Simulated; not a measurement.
# TePb (Fm-3m) under uniaxial strain along [001], part 2 of 3

Aim: how do the optical modes of TePb (Fm-3m) shift and split under this strain?

DFT PBE, scalar-relativistic, plane waves, PAW; PAW set soft_1.

So far. Step 3 (Tight relaxation): The forces vanish by symmetry and the pressure is 0.004 GPa, within the tolerances set. The cell now holds 35.44 Å³/atom.

In doubt: the program warns that the response may not be converged on this k-mesh (steps 4, 6), which bears on the force constants and all frequencies.

### 4. Modes at rest

The modes at rest are the reference of the series, and the response to a field gives the dielectric tensor and the Born charges.

File input.yaml:

```yaml
crystal:
  lattice:
    - [0.0, 3.2847099163, 3.2847099163]
    - [3.2847099163, 0.0, 3.2847099163]
    - [3.2847099163, 3.2847099163, 0.0]
  atoms:
    - { symbol: Te, position: [0.5, 0.5, 0.5] }
    - { symbol: Pb, position: [0.0, 0.0, 0.0] }
kpoints:
  mp_grid: { grid: [16, 16, 16] }
hamiltonian:
  xc: pbe
  pseudopotentials: { kind: paw, paw: { folder: soft_1 } }
scf:
  occupations: { method: fixed }
output:
  eigenvalues: true
phonons:
  method: dfpt
  dielectric: true
  rigid_motions: translations
```

On the command line:

```console
$ dft run input.yaml --threads 4 --pin off --max-ram 10240MiB --backend cpu --events-out ev --progress --plain --runs-dir out
```

Numbers of over 12 decimals in the logs are rounded to 6 here.

Output:

```text
[...]
Crystal: 2 atoms, lattice volume = 70.880 Å³
Basis set: ecut = 420 eV, 1411 PW (Γ), exchange–correlation on 64×64×64 points (8 copies of the dense FFT grid, shifted against one another)
Bands: 19, of which v1, the nominal top of the filled ones, is band 15 counted from 1 (14 counted from 0)
Symmetry: 48 space group operations
k-points: 349 of 4096 (irreducible under 8 space group operations, time reversal used)
[...]
SCF iter   1: F=—  HF=-18890.144579 eV  |F-HF|=—  |Δ(HF+E_count)|=         —  Δρ=2.59e-2  dr2=1.40e0  ethr=3.10e-3  ⟨swp⟩=5.0  Hψ=28707  notcnv=0  defer=621
[...]
SCF iter   9: F=-18889.700690 eV  HF=-18889.700690 eV  |F-HF|=1.82e-11  |Δ(HF+E_count)|=  1.35e-10  Δρ=1.79e-7  dr2=1.64e-11  ethr=1.00e-12  ⟨swp⟩=10.5  Hψ=47820  notcnv=0
SCF 1 converged in 9 iterations: F = -18889.700690 eV  dr2 = 1.64e-11
[...]
DFPT response loops at Γ: preconditioner auto → none (the input reference at scf.mixing.eps_inf says where Resta's filter doesn't serve); β = 0.50; Broyden in place of MSR1
── the response to a field inside a basis, on 16×16×16 k-points: an SCF that follows is theirs, and a resumed run solves both again ──
Bands: 16, of which v1, the nominal top of the filled ones, is band 15 counted from 1 (14 counted from 0)
k-points: 408 of 4096 (irreducible under 12 space group operations)
[...]
Eigensolver: Dense (408 Hₖ)
SCF iter   1: F=—  HF=-18889.688062 eV  |F-HF|=—  |Δ(HF+E_count)|=         —  Δρ=9.66e-5  dr2=1.99e-6  ethr=1.00e-1
[...]
SCF iter   4: F=-18889.688066 eV  HF=-18889.688066 eV  |F-HF|=1.10e-9  |Δ(HF+E_count)|=   3.94e-8  Δρ=1.91e-6  dr2=5.19e-9  ethr=3.62e-10
SCF 1 converged in 4 iterations: F = -18889.688066 eV  dr2 = 5.19e-9
[...]
WARN: field response: ε∞ stands inside a basis, on 16×16×16 points; the force constants stand on the 16×16×16 k-mesh, whose period is 13.58 times the interband length at k = (0.0000, 0.0000, -0.5000), direct gap 0.834 eV, under 14: take them and everything formed from them as unconverged, and compare with a denser kpoints.mp_grid
SCF converged after 9 iterations
Free energy (F): -18889.700690 eV
[...]
Internal energy: -18889.700690 eV  (E = F + TS)
E sigma→0 (E₀):  -18889.700690 eV
Fermi energy:    8.000306 eV
[...]
--- Band table (eV; the first three rows and the last of 349) ---
  k-point 0: bands = [... 11 lower, 2.2884, 6.8452, 6.8452, 6.8452, 12.0309, 12.0309, 12.0309, 13.9378]
  k-point 1: bands = [... 11 lower, 2.1910, 6.8544, 6.8544, 6.8982, 11.8041, 11.8715, 11.8715, 13.8669]
  k-point 2: bands = [... 11 lower, 1.9206, 6.8826, 6.8826, 7.0377, 11.2936, 11.4810, 11.4810, 13.7824]
  k-point 348: bands = [... 11 lower, 0.1956, 4.5647, 4.5647, 7.7243, 9.7323, 13.2122, 13.2122, 14.7627]
--- Phonons (Γ-DFPT): 2 representative perturbations + reference, on 349 of 4096 k-points (Σ response iterations 6) ---
  k mesh reduced under 8 symmetry operations, with k and −k counted as one. Each operation leaves every solved perturbation unchanged. A smaller set is not considered because the run solves the response to a homogeneous field
  ASR residual: 3.968e-4 → 0.000e0 eV/Å²; symmetrization residual: 3.860e-6 eV/Å²
  ASR residual per site (eV/Å²): 3.97e-4 7.58e-5
  Γ frequencies (cm⁻¹): 0.00 0.00 0.00 25.36 25.36 25.36
  ε∞ (high-frequency dielectric tensor):
       26.307143     0.000000    -0.000000
        0.000000    26.307143    -0.000000
       -0.000000    -0.000000    26.307143
  ε⁰ (static dielectric tensor: ions relaxed, cell fixed):
      476.126229    -0.000000     0.000000
       -0.000000   476.126229     0.000000
        0.000000     0.000000   476.126229
  ε⁰ − ε∞ (ionic part):
      449.819087    -0.000000     0.000000
       -0.000000   449.819087     0.000000
        0.000000     0.000000   449.819087
  softest optical mode at Γ: 25.36 cm⁻¹; the repairs (sum rule, projections) moved no ω² at Γ by more than (0.95 cm⁻¹)²
  Born effective charges Z* (e; rows j = field, columns β = displacement):
    site 0:
        -5.73717   -0.00000   -0.00000
         0.00000   -5.73717    0.00000
         0.00000   -0.00000   -5.73717
    site 1:
         5.73717    0.00000    0.00000
        -0.00000    5.73717   -0.00000
        -0.00000    0.00000    5.73717
  Z* charge neutrality: 6.876e-3 e pre-enforcement
  solved inside a basis spanned on kpoints, on 16×16×16 k-points, its susceptibility summed on 20×20×20: ε∞ is read to err by 1.1e-1, Z* by 2.6e-2 e (field_mesh: kpoints solves on kpoints); Z* is corrected for what the basis lacks
  optical modes at Γ without the LO–TO term, one row a degenerate level:
      ω (cm⁻¹)  modes    IR ((D/Å)²/amu)
         25.36      3            28.8485
  optical modes at Γ + LO–TO along q̂ = [1.0000, 0.0000, 0.0000]:
      ω (cm⁻¹)  modes    IR ((D/Å)²/amu)
         25.36      2            19.2324
        107.90      1             9.6162
  optical modes at Γ + LO–TO along q̂ = [0.0000, 1.0000, 0.0000]:
      ω (cm⁻¹)  modes    IR ((D/Å)²/amu)
         25.36      2            19.2324
        107.90      1             9.6162
  optical modes at Γ + LO–TO along q̂ = [0.0000, 0.0000, 1.0000]:
      ω (cm⁻¹)  modes    IR ((D/Å)²/amu)
         25.36      2            19.2324
        107.90      1             9.6162
```

Elapsed: 1.8 min, on 4 threads of Arm Neoverse V2, shared host; peak memory 2 GiB; 7 min of CPU time.

Reading the cycles: dr2 is the Hartree energy of the density residual (eV), the measure of convergence; HF is the Harris–Foulkes estimate of the energy, which meets the free energy F at convergence.

This step gave:

```
sum-rule residual before enforcement                    : 3.97e-4 eV/Å²
miss of the charge sum rule                             : 0.006876 e
estimated error of the dielectric tensor                : 0.1083
estimated error of the Born charges                     : 0.02613 e
point group                                             : m-3m
highest optical mode at the zone centre (no LO-TO term) : 25.36 cm⁻¹
lowest optical zone-centre mode                         : 25.36 cm⁻¹
mean high-frequency dielectric constant                 : 26.31
largest Born charge (third of the trace)                : -5.737 e
mean static dielectric constant                         : 476.1
top of the zone-centre spectrum with the field          : 107.9 cm⁻¹
```

Without the LO-TO term. Patterns of degenerate modes are one choice out of their space. Modes at Γ, with each element's share of the kinetic energy:

```csv
mode,frequency (cm⁻¹),symmetry,Te %,Pb %
1,0.0,acoustic,38,62
2,0.0,acoustic,38,62
3,0.0,acoustic,38,62
4,25.4,T1u,62,38
5,25.4,T1u,62,38
6,25.4,T1u,62,38
```

Displacements in mode 5 (25.4 cm⁻¹), the largest set to 1:
```
Te1  0.00  0.00  1.00
Pb2  0.00  0.00 -0.62
```

Optical modes at the zone centre, without and with the macroscopic field of the longitudinal modes; each column is sorted by frequency, so a row need not hold one and the same mode. Modes with and without the field, by row:

```csv
rank among optical modes,no field (cm⁻¹),"q along (1, 0, 0) (cm⁻¹)"
1,25.4,25.4
2,25.4,25.4
3,25.4,107.9
```

Born charge (rows field, columns displacement) (e), principal values of the symmetric part by kind of site:

```csv
atom,atoms with these values,low,middle,high,mean
Te1,1,-5.74,-5.74,-5.74,-5.74
Pb2,1,5.74,5.74,5.74,5.74
```

In full for Te1:

```
-5.74  0.00  0.00
 0.00 -5.74  0.00
 0.00  0.00 -5.74
```

High-frequency dielectric tensor:

```
26.31  0.00  0.00
 0.00 26.31  0.00
 0.00  0.00 26.31
```

Static dielectric tensor (ions relaxed, fixed cell):

```
476.1   0.0   0.0
  0.0 476.1   0.0
  0.0   0.0 476.1
```

Transverse modes. Lines of the infrared spectrum (strongest = 100):

```csv
position (cm⁻¹),label,relative intensity
25,T1u,100
```

Before it was imposed, the acoustic sum rule was missed by 4.0e-4 eV/Å² and the charge sum rule by 0.0069 e. Small misses are needed for a sound result but don't prove that mesh and cutoff are converged. The lowest optical mode is real, 25.4 cm⁻¹.

The log warns of the k mesh: “the force constants stand on the 16×16×16 k-mesh, whose period is 13.58 times the interband length at k = (0.0000, 0.0000, -0.5000), direct gap 0.834 eV, under 14: take them and everything formed from them as unconverged”. So the frequencies of this run count as unconverged too.

### 5. A member of the series: uniaxial strain of -3 % along [001]

The cell takes a uniaxial strain of -3 % along [001]. The strained length and the angles are held, while the rest of the cell and the atoms relax.

File input.yaml:

```yaml
crystal:
  lattice:
    - [0.0, 3.2882787142, 3.1861686187]
    - [3.2882787142, 0.0, 3.1861686187]
    - [3.2882787142, 3.2882787142, 0.0]
  atoms:
    - { symbol: Te, position: [0.5, 0.5, 0.5] }
    - { symbol: Pb, position: [0.0, 0.0, 0.0] }
  conventional_axes: [[-1, 1, 1], [1, -1, 1], [1, 1, -1]]
kpoints:
  mp_grid: { grid: [16, 16, 16] }
hamiltonian:
  xc: pbe
  pseudopotentials: { kind: paw, paw: { folder: soft_1 } }
scf:
  occupations: { method: gaussian, width: 0.02 }
output:
  forces: true
  stress: true
  eigenvalues: true
relax:
  adjacent_minimum: "off"
  f_tol: 0.001
  max_steps: 60
  cell: { stress_tol: 0.01, fix: [c, angles] }
```

Output:

```text
[...]
Crystal: 2 atoms, lattice volume = 68.903 Å³
Basis set: ecut = 420 eV, 1371 PW (Γ), exchange–correlation on 64×64×64 points (8 copies of the dense FFT grid, shifted against one another)
Bands: 19, of which v1, the nominal top of the filled ones, is band 15 counted from 1 (14 counted from 0)
Symmetry: 16 space group operations
[...]
k-points: 349 of 4096
[...]
k-point 348: bands = [... 11 lower, 1.0331, 4.0594, 5.7108, 5.7108, 11.7610, 13.7452, 13.7452, 15.3290]
--- Relaxed structure (2 steps of the walk, 2 accepted, 1 SCFs on fresh bases) ---
[...]
cell:  # Å, volume = 68.9681 Å³
    - [0, 3.289840, 3.1861686187]
    - [3.289840, 0, 3.1861686187]
    - [3.289840, 3.289840, 0]
  atoms:
    - { symbol: Te, position: [0.5, 0.5, 0.5] }
    - { symbol: Pb, position: [0, 0, 0] }
[key lines of the parts left out:]
SCF converged after 6 iterations
Free energy (F): -18889.676995 eV
Fermi energy:    8.824976 eV
P = ⅓ Tr σ = 1.2619 GPa (12.619 kbar)
```

Run time: 17 s. Hardware: 4 threads; peak memory 0.67 GiB.

Little changed from the start: no atom moved by 0.005 Å and no cell edge by 0.1 %.

Numbers from this step:

```
pressure          : 1.262 GPa
gap on the k-mesh : 0.7321 eV
volume per atom   : 34.48 Å³
```

The forces vanish by symmetry.

### 6. Modes of this member: uniaxial strain of -3 % along [001]

The zone-centre modes follow for uniaxial strain of -3 % along [001], with the response to a field.

input.yaml, the sections that differ from step 5:

```yaml
crystal:
  lattice:
    - [0.0, 3.2898398385, 3.1861686187]
    - [3.2898398385, 0.0, 3.1861686187]
    - [3.2898398385, 3.2898398385, 0.0]
  atoms:
    - { symbol: Te, position: [0.5, 0.5, 0.5] }
    - { symbol: Pb, position: [0.0, 0.0, 0.0] }
scf:
  occupations: { method: fixed }
output:
  eigenvalues: true
phonons:
  method: dfpt
  dielectric: true
  rigid_motions: translations
# kpoints, hamiltonian: as in step 5
# relax: removed
```

Output:

```text
[...]
Crystal: 2 atoms, lattice volume = 68.968 Å³
Basis set: ecut = 420 eV, 1371 PW (Γ), exchange–correlation on 64×64×64 points (8 copies of the dense FFT grid, shifted against one another)
Bands: 19, of which v1, the nominal top of the filled ones, is band 15 counted from 1 (14 counted from 0)
Symmetry: 16 space group operations
k-points: 1098 of 4096 (irreducible under 2 space group operations, time reversal used)
[...]
SCF iter   1: F=—  HF=-18890.093703 eV  |F-HF|=—  |Δ(HF+E_count)|=         —  Δρ=2.57e-2  dr2=1.31e0  ethr=3.10e-3  ⟨swp⟩=4.9  Hψ=90516  notcnv=0  defer=2063
[...]
SCF iter   8: F=-18889.676995 eV  HF=-18889.676995 eV  |F-HF|=1.09e-10  |Δ(HF+E_count)|=   3.00e-9  Δρ=3.06e-7  dr2=5.11e-11  ethr=1.00e-12  ⟨swp⟩=10.1  Hψ=172003  notcnv=0
SCF 1 converged in 8 iterations: F = -18889.676995 eV  dr2 = 5.11e-11
[...]
NSCF: frozen V_eff on 3 k-points
[...]
Bands: 16, of which v1, the nominal top of the filled ones, is band 15 counted from 1 (14 counted from 0)
k-points: 1088 of 4096 (irreducible under 4 space group operations)
[...]
Eigensolver: Dense (1088 Hₖ)
SCF iter   1: F=—  HF=-18889.668232 eV  |F-HF|=—  |Δ(HF+E_count)|=         —  Δρ=1.09e-4  dr2=1.83e-6  ethr=1.00e-1
[...]
SCF iter   3: F=-18889.668236 eV  HF=-18889.668236 eV  |F-HF|=2.83e-8  |Δ(HF+E_count)|=   1.01e-6  Δρ=9.80e-6  dr2=3.42e-8  ethr=1.35e-9
SCF 1 converged in 3 iterations: F = -18889.668236 eV  dr2 = 3.42e-8
[...]
SCF converged after 8 iterations
Free energy (F): -18889.676995 eV
[...]
Internal energy: -18889.676995 eV  (E = F + TS)
E sigma→0 (E₀):  -18889.676995 eV
Fermi energy:    8.458935 eV
[...]
--- Band table (eV; the first three rows and the last of 1098) ---
  k-point 0: bands = [... 11 lower, 2.7863, 6.9529, 7.2723, 7.2723, 12.2506, 12.2506, 12.9865, 14.2437]
  k-point 1: bands = [... 11 lower, 2.6773, 6.9913, 7.2775, 7.3098, 12.0462, 12.0927, 12.7771, 14.2117]
  k-point 2: bands = [... 11 lower, 2.3780, 7.0776, 7.2939, 7.4257, 11.5692, 11.7070, 12.2985, 14.1437]
  k-point 1097: bands = [... 11 lower, 1.0331, 4.0594, 5.7108, 5.7108, 11.7610, 13.7452, 13.7452, 15.3290]
[...]
ASR residual: 3.397e-4 → 0.000e0 eV/Å²; symmetrization residual: 2.932e-5 eV/Å²
  ASR residual per site (eV/Å²): 2.02e-4 3.40e-4
  Γ frequencies (cm⁻¹): 0.00 0.00 0.00 20.64 20.64 63.19
  ε∞ (high-frequency dielectric tensor):
       26.617444     0.000000     0.000000
        0.000000    26.617444     0.000000
        0.000000     0.000000    29.315624
  ε⁰ (static dielectric tensor: ions relaxed, cell fixed):
      676.086709     0.000000     0.000000
        0.000000   676.086709     0.000000
        0.000000     0.000000   119.002895
  ε⁰ − ε∞ (ionic part):
      649.469265     0.000000     0.000000
        0.000000   649.469265     0.000000
        0.000000     0.000000    89.687271
[...]
Born effective charges Z* (e; rows j = field, columns β = displacement):
    site 0:
        -5.53441    0.00000    0.00000
         0.00000   -5.53441    0.00000
         0.00000    0.00000   -6.29546
    site 1:
         5.53441    0.00000    0.00000
         0.00000    5.53441    0.00000
         0.00000    0.00000    6.29546
  Z* charge neutrality: 9.905e-3 e pre-enforcement
[...]
optical modes at Γ without the LO–TO term, one row a degenerate level:
      ω (cm⁻¹)  modes    IR ((D/Å)²/amu)
         20.64      2            17.8970
         63.19      1            11.5788
  optical modes at Γ + LO–TO along q̂ = [1.0000, 0.0000, 0.0000]:
      ω (cm⁻¹)  modes    IR ((D/Å)²/amu)
         20.64      1             8.9485
         63.19      1            11.5788
        104.03      1             8.9485
  optical modes at Γ + LO–TO along q̂ = [0.0000, 1.0000, 0.0000]:
      ω (cm⁻¹)  modes    IR ((D/Å)²/amu)
         20.64      1             8.9485
         63.19      1            11.5788
        104.03      1             8.9485
  optical modes at Γ + LO–TO along q̂ = [0.0000, 0.0000, 1.0000]:
      ω (cm⁻¹)  modes    IR ((D/Å)²/amu)
         20.64      2            17.8970
        127.31      1            11.5788
```

It took 6.3 min on 4 threads; peak memory 4.8 GiB; 25 min of CPU time.

Numbers from this step:

```
sum-rule residual before enforcement                    : 3.40e-4 eV/Å²
miss of the charge sum rule                             : 0.009905 e
estimated error of the dielectric tensor                : 0.1233
estimated error of the Born charges                     : 0.03305 e
point group                                             : 4/mmm
highest optical mode at the zone centre (no LO-TO term) : 63.19 cm⁻¹
lowest optical zone-centre mode                         : 20.64 cm⁻¹
mean high-frequency dielectric constant                 : 27.52
largest Born charge (third of the trace)                : -5.788 e
mean static dielectric constant                         : 490.4
top of the zone-centre spectrum with the field          : 127.3 cm⁻¹
```

Without the LO-TO term. Patterns of degenerate modes are one choice out of their space. The modes at Γ (shares of kinetic energy by element, %):

```csv
mode,frequency (cm⁻¹),symmetry,Te %,Pb %
1,0.0,acoustic,38,62
2,0.0,acoustic,38,62
3,0.0,acoustic,38,62
4,20.6,Eu,62,38
5,20.6,Eu,62,38
6,63.2,A2u,62,38
```

Displacements in mode 5 (20.6 cm⁻¹), the largest set to 1:
```
Te1  0.00  1.00  0.00
Pb2  0.00 -0.62  0.00
```

Displacements in mode 6 (63.2 cm⁻¹), the largest set to 1:
```
Te1  0.00  0.00  1.00
Pb2  0.00  0.00 -0.62
```

Transverse modes. Infrared lines, with heights relative to the strongest:

```csv
position (cm⁻¹),label,relative intensity
21,Eu,100
63,A2u,65
```

Without the LO-TO term the lowest optical mode is real, 20.6 cm⁻¹, and the highest lies at 63.2 cm⁻¹.

The log warns of the k mesh: “the force constants stand on the 16×16×16 k-mesh, whose period is 12.73 times the interband length at k = (0.0000, 0.0000, -0.5000), direct gap 0.732 eV, under 14: take them and everything formed from them as unconverged”. So the frequencies of this run count as unconverged too.

### 7. Relaxation of a member: uniaxial strain of +4 % along [001]

The cell takes a uniaxial strain of +4 % along [001]. The strained length and the angles are held, while the rest of the cell and the atoms relax.

File input.yaml:

```yaml
crystal:
  lattice:
    - [0.0, 3.2793052863, 3.4160983131]
    - [3.2793052863, 0.0, 3.4160983131]
    - [3.2793052863, 3.2793052863, 0.0]
  atoms:
    - { symbol: Te, position: [0.5, 0.5, 0.5] }
    - { symbol: Pb, position: [0.0, 0.0, 0.0] }
  conventional_axes: [[-1, 1, 1], [1, -1, 1], [1, 1, -1]]
kpoints:
  mp_grid: { grid: [16, 16, 16] }
hamiltonian:
  xc: pbe
  pseudopotentials: { kind: paw, paw: { folder: soft_1 } }
scf:
  occupations: { method: gaussian, width: 0.02 }
output:
  forces: true
  stress: true
  eigenvalues: true
relax:
  adjacent_minimum: "off"
  f_tol: 0.001
  max_steps: 60
  cell: { stress_tol: 0.01, fix: [c, angles] }
```

Output:

```text
[...]
Crystal: 2 atoms, lattice volume = 73.472 Å³
Basis set: ecut = 420 eV, 1435 PW (Γ), exchange–correlation on 64×64×64 points (8 copies of the dense FFT grid, shifted against one another)
Bands: 19, of which v1, the nominal top of the filled ones, is band 15 counted from 1 (14 counted from 0)
Symmetry: 16 space group operations
[...]
k-points: 349 of 4096
[...]
k-point 348: bands = [... 11 lower, 0.4940, 3.6861, 5.2015, 5.2015, 11.2163, 12.7849, 12.7849, 13.3536]
--- Relaxed structure (2 steps of the walk, 2 accepted, 1 SCFs on fresh bases) ---
[...]
cell:  # Å, volume = 73.3861 Å³
    - [0.0, 3.277379, 3.4160983131]
    - [3.277379, 0.0, 3.4160983131]
    - [3.277379, 3.277379, 0.0]
  atoms:
    - { symbol: Te, position: [0.5, 0.5, 0.500000] }
    - { symbol: Pb, position: [0, 0, 0] }
[key lines of the parts left out:]
SCF converged after 6 iterations
Free energy (F): -18889.670089 eV
Fermi energy:    7.934797 eV
P = ⅓ Tr σ = -1.0524 GPa (-10.524 kbar)
```

Run time: 19 s. Hardware: 4 threads; peak memory 0.69 GiB.

Little changed from the start: no atom moved by 0.005 Å and no cell edge by 0.1 %.

Numbers from this step:

| Quantity | Value |
| --- | --- |
| pressure | -1.052 GPa |
| gap on the k-mesh | 0.8288 eV |
| volume per atom | 36.69 Å³ |

The forces vanish by symmetry.

(Continued in part 3 of 3.)

[Logs are printed without paths, hosts, clocks, repeated set-up lines and the standing remarks that a program may print on its own settings, such as how far it seeks lower states.]

[Hosts, paths, dates, database ids (printed as entryN), source tags and the programs' standing remarks are cut or masked in the printed files.]
